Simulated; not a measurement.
# CBrF3 (P2_1/c): G0W0 under other settings

Aim: change settings of a G0W0 run on CBrF3 (P2_1/c) and see what moves.

Main program and level: unnamed code; G0W0 on PBE, plane waves, PAW; PAW set soft_1.

### Step 1. The starting structure

It takes space group P2_1/c (No. 14, monoclinic). Conventional cell: a = 7.962 Å, b = 5.853 Å, c = 8.146 Å, α = 90.00°, β = 111.72°, γ = 90.00°. C has 3 F at 1.34 Å and 1 Br at 1.95 Å nearest. Nearest to Br lie 1 C at 1.95 Å. Nearest to F lie 1 C at 1.34 Å. Nearest to F lie 1 C at 1.34 Å. Farther neighbours and most contacts between anions are not listed.

Geometry: measured cell, ions relaxed with PBE. The runs that relaxed it are not among those shown.

### Step 2. The base run: 2×2×2 mesh, 1052 empty bands, screening to 120 eV, PAW set soft_1 files

Now the one-shot GW correction: screening in the RPA, then the self-energy of the levels asked for. This step takes PAW set soft_1 files.

File input.yaml:

```yaml
crystal:
  lattice:
    - [7.9616, 0.0, 0.0]
    - [0.0, 5.8533, 0.0]
    - [-3.0148630402, 0.0, 7.5675568613]
  atoms:
    - { symbol: C, position: [0.8019228836, 0.1087765861, 0.6875466131] }
    - { symbol: C, position: [0.1980771164, 0.6087765861, 0.8124533869] }
    - { symbol: C, position: [0.1980771164, 0.8912234139, 0.3124533869] }
    - { symbol: C, position: [0.8019228836, 0.3912234139, 0.1875466131] }
    - { symbol: Br, position: [0.6476672577, 0.8868198133, 0.741661624] }
    - { symbol: Br, position: [0.3523327423, 0.3868198133, 0.758338376] }
    - { symbol: Br, position: [0.3523327423, 0.1131801867, 0.258338376] }
    - { symbol: Br, position: [0.6476672577, 0.6131801867, 0.241661624] }
    - { symbol: F, position: [0.9620068759, 0.121725103, 0.8217929354] }
    - { symbol: F, position: [0.0379931241, 0.621725103, 0.6782070646] }
    - { symbol: F, position: [0.0379931241, 0.878274897, 0.1782070646] }
    - { symbol: F, position: [0.9620068759, 0.378274897, 0.3217929354] }
    - { symbol: F, position: [0.7241975736, 0.3156138772, 0.6613413935] }
    - { symbol: F, position: [0.2758024264, 0.8156138772, 0.8386586065] }
    - { symbol: F, position: [0.2758024264, 0.6843861228, 0.3386586065] }
    - { symbol: F, position: [0.7241975736, 0.1843861228, 0.1613413935] }
    - { symbol: F, position: [0.8298667462, 0.0478050269, 0.5413839642] }
    - { symbol: F, position: [0.1701332538, 0.5478050269, 0.9586160358] }
    - { symbol: F, position: [0.1701332538, 0.9521949731, 0.4586160358] }
    - { symbol: F, position: [0.8298667462, 0.4521949731, 0.0413839642] }
kpoints:
  mp_grid: { grid: [2, 2, 2] }
hamiltonian:
  xc: pbe
  pseudopotentials: { kind: paw, paw: { folder: soft_1 } }
scf:
  occupations: { method: fixed }
gw:
  n_empty_bands: 1052
  ecut_chi: 120.0
  qp_bands: [v4, c4]
  qp_kpoints: band_edges
  screening: { model: contour_deformation }
```

Launch:

```bash
dft run input.yaml --threads 2 --pin off --max-ram 92160MiB --backend cuda --events-out ev --progress --plain --runs-dir out --devices 1 --max-vram 13GiB
```

Numbers of over 12 decimals in the logs are rounded to 6 here.

The program printed:

```text
GPUs: using 1 of 1 available (devices: 1).
Engine: dft, x86_64-unknown-linux-gnu
Pseudopotentials: kind: paw
Pseudopotential: C, paw, valence charge 4, recommended cutoff 420 eV (normal), soft_1/C.paw
Pseudopotential: Br, paw, valence charge 7, recommended cutoff 420 eV (normal), soft_1/Br.paw
Pseudopotential: F, paw, valence charge 7, recommended cutoff 420 eV (normal), soft_1/F.paw
Functional definition: PBE
  parameter kappa = 0.804
  parameter beta = 0.066725
  exchange = pbe_x(kappa = kappa, mu = beta*pi^2/3)
  correlation = pbe_c(beta = beta)
device memory: the entry about to start is reckoned to put 3.4 GiB on a device that reports 37.7 GiB free (of which the cap on the GPU budget leaves the run 13.0 GiB)
GPU FFT provider: cuFFT
GPU libraries: cuBLAS 13.8.2, cuFFT 12.4.0, cuSOLVER 12.3.4
Crystal: 20 atoms, lattice volume = 352.661 Å³
Basis set: ecut = 420 eV, 6897 PW (Γ)
Bands: 84, of which v1, the nominal top of the filled ones, is band 64 counted from 1 (63 counted from 0)
Symmetry: 4 space group operations
Space group: P21/c (ITA 14), of the structure as read, at distance tolerance 7.1e-5 Å
k-points: 8
Non-local potential: C, projectors of the file, l = 0: 2, l = 1: 2, l = 2: 1
Non-local potential: Br, projectors of the file, l = 0: 2, l = 1: 2, l = 2: 2
Non-local potential: F, projectors of the file, l = 0: 2, l = 1: 2, l = 2: 1
PAW form: soft (Blöchl's): semilocal exchange-correlation on the pseudo side does not see the compensation charge
PAW one-centre angular grid: C, 110 points (default); XC on 64 Gauss nodes
PAW one-centre angular grid: Br, 110 points (default); XC on 64 Gauss nodes
PAW one-centre angular grid: F, 110 points (default); XC on 64 Gauss nodes
Initial density: superposition of atomic densities (chi_scale 0.1, normalization cell, long waves kept (reshape's long-wave potential 0.82 eV rms))
Initial wavefunctions: pseudopotential atomic-orbital guess
GPU buffer pool allocated for 129600 grid points (all kernels)
GPU transforms: local potential and band sums: pruned to the plane-wave sphere, on 54×40×60
Functional: x = pbe(κ = 0.804, μ = 0.219515), c = pbe(β = 0.066725)
SCF iter   1: F=—  HF=-21834.562592 eV  |F-HF|=—  |Δ(HF+E_count)|=         —  Δρ=6.67e-2  dr2=1.39e1  ethr=3.10e-3  ⟨swp⟩=5.0  Hψ=2449  notcnv=0  defer=135
preconditioner: auto → Resta (q_TF=auto, 2.304 Å⁻¹)  ε∞=2.7  [insulator: Δε(μ)=5.679 eV  Ē_g=16.985 eV  n_scr=66 (ndim 8)  ℏωp=22.4 eV  f_vac=0.154  ε∞_Penn≈2.7]
SCF iter   2: F=—  HF=-21830.787131 eV  |F-HF|=—  |Δ(HF+E_count)|=    3.78e0  Δρ=3.32e-2  dr2=2.42e0  ethr=3.10e-3  ⟨swp⟩=3.0  Hψ=1118  notcnv=0  defer=138
SCF iter   3: F=—  HF=-21830.146059 eV  |F-HF|=—  |Δ(HF+E_count)|=   6.41e-1  Δρ=9.45e-3  dr2=2.77e-1  ethr=1.89e-3  ⟨swp⟩=3.0  Hψ=1256  notcnv=0  defer=135
[...]
NSCF: frozen V_eff on 1 k-points
device memory: the entry about to start is reckoned to put 1.4 GiB on a device that reports 36.9 GiB free (of which the cap on the GPU budget leaves the run 13.0 GiB)
NSCF: frozen V_eff on 1 k-points
SCF converged after 10 iterations
Free energy (F): -21830.083603 eV
Harris-Foulkes:  -21830.083603 eV  (|F-HF|=1.51e-8)
Internal energy: -21830.083603 eV  (E = F + TS)
E sigma→0 (E₀):  -21830.083603 eV
Fermi energy:    0.045670 eV
--- Per-component energies (eV) ---
  E_band       = -1148.257008
  E_kinetic    = 3226.581745
  E_local      = -12182.180116  (includes V_loc(G=0)·N_el)
  E_nonlocal   = 1341.176571
  E_hartree    = 4609.763658
  E_xc         = -1883.806118
  E_vxc        = -1831.705231  (∫ρ·V_xc dr)
  E_paw        = -12110.559974  (= ΣΔE_a)
  E_vpaw       = -921.669358  (= ΣTr[D̂ρ^β])
  E_aug_tail   = 0.008404  (compensation charges beyond the density's cutoff)
  E_ewald      = -4831.067773
  E_smearing   = -0.000000  (= −TS)
  E_closure    = -0.000000  (closes the sum)
  Σ components = -21830.083603   (vs F -21830.083603, Δ=0.00e0)
--- Band table (eV; the first three rows and the last of 8) ---
  k-point 0: bands = [... 60 lower, -0.1494, -0.0673, -0.0209, -0.0039, 4.9618, 5.2394, 5.4456, 5.5727, ... 16 higher]
  k-point 1: bands = [... 60 lower, -0.1213, -0.1213, -0.0167, -0.0167, 5.0731, 5.0731, 5.5605, 5.5605, ... 16 higher]
  k-point 2: bands = [... 60 lower, -0.2823, -0.2823, 0.0290, 0.0290, 5.3272, 5.3272, 5.5062, 5.5062, ... 16 higher]
  k-point 7: bands = [... 60 lower, -0.2233, -0.2233, -0.0634, -0.0634, 5.2538, 5.2538, 5.4070, 5.4070, ... 16 higher]
--- G₀W₀: contour deformation, 6 samples at zero and on the imaginary axis and 0 off it, 8 q-points, 1052 empty bands' worth ---
  eigenvalues of the whole cell's RPA ε∞ on this k-mesh (on a slab, of 1 + 4πα/V) = 1.9447, 2.1251, 2.1579; static W/v taken at q = 0 is 0.479663
  gw.qp_kpoints: band_edges: 8 of 8 stored k-points solved, in 1 pass; an edge of the gap read off the rows below is read off those points alone
    ik  band        ε_KS         Σx   Σc(E_QP)       V_xc       Z   E_QP_lin       E_QP  E_QP is
     0    61     -0.1494   -20.7593     2.1855   -16.3667  0.8247    -2.4102    -2.3565  root
     0    62     -0.0673   -20.5510     2.0861   -16.2772  0.8250    -2.3074    -2.2549  root
     0    63     -0.0209   -20.4329     2.0490   -16.1985  0.8258    -2.2579    -2.2062  root
     0    64     -0.0039   -20.7404     2.0950   -16.4640  0.8252    -2.2366    -2.1853  root
     0    65      4.9618   -10.1963    -3.4030   -15.5359  0.8360     6.9276     6.8984  root
     0    66      5.2394   -10.7965    -3.4936   -16.3153  0.8324     7.2991     7.2645  root
     0    67      5.4456   -10.7602    -3.5188   -16.2163  0.8374     7.4150     7.3827  root
     0    68      5.5727   -11.3782    -3.6231   -17.0967  0.8291     7.7099     7.6682  root
[...]
7    65      5.2538   -10.4724    -3.4923   -15.9416  0.8346     7.2635     7.2307  root
     7    66      5.2538   -10.4724    -3.4923   -15.9416  0.8346     7.2635     7.2307  root
     7    67      5.4070   -11.0222    -3.5507   -16.6250  0.8311     7.4965     7.4591  root
     7    68      5.4070   -11.0222    -3.5507   -16.6250  0.8311     7.4965     7.4591  root
```

Elapsed: 82 s, on 1 × NVIDIA H100 80GB HBM3 (shared by 6 runs) with 2 threads of AMD EPYC 7R13 (Zen 3), shared host; peak memory 3.2 GiB.

This step gave:

```
bands summed                                 : 1116
RPA ε∞ on this mesh (eigenvalues)            : 1.945, 2.125, 2.158
plane waves in the screening matrix          : 1037
q-points in the mesh                         : 8
G0W0 gap on the mesh                         : 9.031 eV
k of the valence top                         : -0.5, -0.5, 0
k of the conduction bottom                   : 0, 0, 0
starting gap on the mesh                     : 4.916 eV
Z at the valence top                         : 0.8258
Z at the conduction bottom                   : 0.8360
least direct G0W0 gap on the computed points : 9.084 eV
```

The gap on the mesh goes from 4.92 eV to 9.03 eV, a correction of +4.11 eV. Between the two edge states, bare exchange in place of the xc potential would open the gap by 9.58 eV, and correlation takes back 5.46 eV.

### Step 3. Variant: low screening cutoff

input.yaml, as its differences from that of step 2:

```diff
@@ -35,3 +35,3 @@
   n_empty_bands: 1052
-  ecut_chi: 120.0
+  ecut_chi: 40
   qp_bands: [v4, c4]
```

The program printed:

```text
GPUs: using 1 of 1 available (devices: 1).
[...]
GPU FFT provider: cuFFT
GPU libraries: cuBLAS 13.8.2, cuFFT 12.4.0, cuSOLVER 12.3.4
Crystal: 20 atoms, lattice volume = 352.661 Å³
Basis set: ecut = 420 eV, 6897 PW (Γ)
Bands: 84, of which v1, the nominal top of the filled ones, is band 64 counted from 1 (63 counted from 0)
[... 1 set-up line as in the run before ...]
[...]
k-points: 8
[...]
GPU buffer pool allocated for 129600 grid points (all kernels)
[...]
SCF iter   1: F=—  HF=-21834.562592 eV  |F-HF|=—  |Δ(HF+E_count)|=         —  Δρ=6.67e-2  dr2=1.39e1  ethr=3.10e-3  ⟨swp⟩=5.0  Hψ=2449  notcnv=0  defer=135
[...]
SCF iter  10: F=-21830.083603 eV  HF=-21830.083603 eV  |F-HF|=1.51e-8  |Δ(HF+E_count)|=   2.35e-7  Δρ=1.58e-6  dr2=1.13e-8  ethr=7.81e-11  ⟨swp⟩=13.2  Hψ=2983  notcnv=0
SCF 1 converged in 10 iterations: F = -21830.083603 eV  dr2 = 1.13e-8
[...]
NSCF: frozen V_eff on 8 k-points
[...]
G₀W₀ screening: q 1/8
[... further progress lines ...]
[...]
SCF converged after 10 iterations
Free energy (F): -21830.083603 eV
[...]
Internal energy: -21830.083603 eV  (E = F + TS)
E sigma→0 (E₀):  -21830.083603 eV
Fermi energy:    0.045670 eV
[...]
--- Band table (eV; the first three rows and the last of 8) ---
  k-point 0: bands = [... 60 lower, -0.1494, -0.0673, -0.0209, -0.0039, 4.9618, 5.2394, 5.4456, 5.5727, ... 16 higher]
  k-point 1: bands = [... 60 lower, -0.1213, -0.1213, -0.0167, -0.0167, 5.0731, 5.0731, 5.5605, 5.5605, ... 16 higher]
  k-point 2: bands = [... 60 lower, -0.2823, -0.2823, 0.0290, 0.0290, 5.3272, 5.3272, 5.5062, 5.5062, ... 16 higher]
  k-point 7: bands = [... 60 lower, -0.2233, -0.2233, -0.0634, -0.0634, 5.2538, 5.2538, 5.4070, 5.4070, ... 16 higher]
[...]
0    61     -0.1494   -20.7593     2.4738   -16.3667  0.8353    -2.1077    -2.0682  root
     0    62     -0.0673   -20.5510     2.4062   -16.2772  0.8355    -1.9718    -1.9348  root
     0    63     -0.0209   -20.4329     2.3878   -16.1985  0.8359    -1.9033    -1.8673  root
     0    64     -0.0039   -20.7404     2.4097   -16.4640  0.8359    -1.9070    -1.8706  root
     0    65      4.9618   -10.1963    -3.1481   -15.5359  0.8496     7.1931     7.1533  root
     0    66      5.2394   -10.7965    -3.2353   -16.3153  0.8468     7.5695     7.5228  root
     0    67      5.4456   -10.7602    -3.3372   -16.2163  0.8507     7.6049     7.5644  root
     0    68      5.5727   -11.3782    -3.3703   -17.0967  0.8442     7.9767     7.9211  root
[...]
7    65      5.2538   -10.4724    -3.2421   -15.9416  0.8484     7.5250     7.4809  root
     7    66      5.2538   -10.4724    -3.2421   -15.9416  0.8484     7.5250     7.4809  root
     7    67      5.4070   -11.0222    -3.2904   -16.6250  0.8458     7.7699     7.7194  root
     7    68      5.4070   -11.0222    -3.2904   -16.6250  0.8458     7.7699     7.7194  root
```

It took 38 s on 1 × NVIDIA H100 80GB HBM3 (shared by 6 runs) with 2 threads; peak memory 2.7 GiB; 49 s of CPU time.

Against the base:

```
              setting   base  variant
screening cutoff (eV)  120.0       40
```

```csv
quantity,variant,base
starting gap on the mesh,4.916,4.916
G0W0 gap on the mesh,8.952,9.031
least direct G0W0 gap on the computed points,9.021,9.084
Z at the valence top,0.836,0.826
Z at the conduction bottom,0.850,0.836
```

### Step 4. Outcome

| Property | Result |
| --- | --- |
| base | 9.03 eV, 82 s |
| low screening cutoff | 8.95 eV, 38 s |

What this shows: Low screening cutoff: the gap moves by −0.08 eV and the time by a factor of 0.46; such settings are too crude to quote. All runs here use a coarse mesh and modest cutoffs; they test settings and are not final values. The 2×2×2 mesh is coarse for this cell (its supercell is 12 Å along the shortest edge). The RPA ε∞ on it, from the PBE start, is 1.94, 2.13 and 2.16; such meshes misread the long-range screening, most where the gap is narrow. The many-body steps are scalar-relativistic: spin-orbit coupling is not in them.

[Paths, hosts, dates, memory and timing lines, banners, echoed tables and standing remarks are left out of the program output.]

[Logs are printed without paths, hosts, clocks, repeated set-up lines and the standing remarks that a program may print on its own settings, such as how far it seeks lower states.]

[Runs of the session that timed out or met a known fault of the program may be left out.]

[Cells called generated may have been cut or substituted from an entry of the Crystallography Open Database or the Materials Project.]

[Hosts, paths, dates, database ids (printed as entryN), source tags and the programs' standing remarks are cut or masked in the printed files.]
